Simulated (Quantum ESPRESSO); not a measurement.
# InP: pressure against volume, fitted and tested on a withheld row

The database entry behind the starting cell differs from later determinations by our own check (0.1 to 0.3 % short, probably kX units), so it need not match the best structure at ambient conditions.

System: InP, 1 In and 1 P in the cell, space group F-43m. From the study “InP (F-43m): from strain to phonon shift”.

Method: DFT PBE, scalar-relativistic, plane waves, PseudoDojo norm-conserving pseudopotentials (Quantum ESPRESSO 7.5). Settings shared by all rows: cutoff 77 Ry, 8×8×8 k-mesh, fixed occupations, SCF threshold 1.00e-12 Ry.

Each row is one run; the cell is scaled evenly and the fractional positions agree within 0.0002.

Results; the value marked ? is withheld (times on 4 MPI ranks of Arm Neoverse V2, shared host):

```
volume (Å³/atom)  pressure (GPa)   time
          24.889           4.251    8 s
          25.684           1.942  8.4 s
          26.478          -0.005  8.9 s
          27.272               ?  8.4 s
          28.067          -3.026  8.9 s
```

Q: What pressure should the row at volume = 27.272 Å³/atom hold? Fit a suitable law to the other rows.

**Law.** The bulk modulus is B = −dP/d ln V, and it changes with volume, so the pressure is fitted as a parabola in u = ln(V/26.478). In symbols, P = c0 + c1 u + c2 u², with pressure in GPa.

**Fit.** Least squares on 4 rows gives c0 = -0.010239, c1 = -60.0155 and c2 = 142.168.

```
volume (Å³/atom)          u  computed      fit  computed − fit
          24.889  -0.061888     4.251   4.2485          0.0025
          25.684  -0.030446     1.942   1.9488         -0.0068
          26.478          0    -0.005  -0.0102          0.0052
          28.067    0.05828    -3.026  -3.0251         -0.0009
```

At V = 26.478, where u = 0, the slope gives B = −dP/d ln V = 60 GPa. The fit crosses zero pressure at u = -1.7e-4, V = 26.47 Å³/atom.

**Prediction.** At volume = 27.272 Å³/atom, u = 0.029546, so the law predicts -1.6594 GPa. The computed value is -1.646 GPa, 0.0134 above the prediction (0.8 % of it). The row lies between fitted rows, so this is an interpolation.

[Host names and launcher messages were left out of these logs when they were recorded.]

[Logs are printed without paths, hosts, clocks, repeated set-up lines and the standing remarks that a program may print on its own settings, such as how far it seeks lower states.]

[Hosts, paths, dates, database ids (printed as entryN), source tags and the programs' standing remarks are cut or masked in the printed files.]
